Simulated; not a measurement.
# Calculated records

```cif
data_rbcl
_symmetry_space_group_name_H-M 'Fm-3m'
_symmetry_Int_Tables_number 225
_cell_length_a 6.6983
_cell_length_b 6.6983
_cell_length_c 6.6983
_cell_angle_alpha 90.000
_cell_angle_beta 90.000
_cell_angle_gamma 90.000
_cell_volume 300.53
loop_
_atom_site_label
_atom_site_type_symbol
_atom_site_symmetry_multiplicity
_atom_site_Wyckoff_symbol
_atom_site_fract_x
_atom_site_fract_y
_atom_site_fract_z
_atom_site_occupancy
Rb1 Rb 4 a 0.00000 0.00000 0.00000 1
Cl1 Cl 4 b 0.50000 0.00000 0.00000 1
_calc_subject 'Lattice dynamics of RbCl (Fm-3m)'
_calc_method 'DFT PBE, scalar-relativistic, plane waves, PAW'
_calc_program 'unnamed code'
_calc_settings_of_one_run 'cutoff 420 eV, 8×8×8 k-mesh, 4×4×4 q-mesh, fixed occupations'
_calc_cost '5 runs, 1.7 min in all on 4 threads of Arm Neoverse V2, shared host (the runs of this entry)'
_calc_notes 'The database entry behind the starting cell differs from later determinations by our own check (about 0.5 % short). With the macroscopic field of the longitudinal modes the top of the zone-centre spectrum lies at 161 cm⁻¹, against 102 cm⁻¹ without it. These are harmonic frequencies at zero temperature: anharmonic shifts, linewidths and thermal expansion are left out.'
_calc_space_group_after_relaxation_within_0p01_a 'Fm-3m'
_calc_volume_per_atom '37.6 Å³'
_calc_gap_on_the_k_mesh '4.84 eV'
_calc_highest_optical_mode_at_the_zone_centre_no_lo_to_term '102 cm⁻¹'
_calc_top_of_the_zone_centre_spectrum_with_the_field '161 cm⁻¹'
_calc_lowest_optical_zone_centre_mode '102 cm⁻¹'
_calc_mean_high_frequency_dielectric_constant '2.28'
_calc_mean_static_dielectric_constant '5.72'
_calc_largest_born_charge_third_of_the_trace '1.17 e'
_calc_lowest_mode_on_the_q_mesh_acoustic_modes_at_gamma_apart '30.6 cm⁻¹'
_calc_highest_frequency_on_the_path_or_at_a_solved_wavevector '161 cm⁻¹'
_calc_zero_point_energy_per_atom '15.8 meV'
_calc_heat_capacity_at_300_k '24.6 J/(mol atoms K)'
_calc_vibrational_entropy_at_300_k '49.5 J/(mol atoms K)'
_calc_debye_temperature_second_moment '168 K'
_calc_imaginary_modes_on_the_4x4x4_q_mesh 'none'
```

[Logs are printed without paths, hosts, clocks, repeated set-up lines and the standing remarks that a program may print on its own settings, such as how far it seeks lower states.]

[Hosts, paths, dates, database ids (printed as entryN), source tags and the programs' standing remarks are cut or masked in the printed files.]
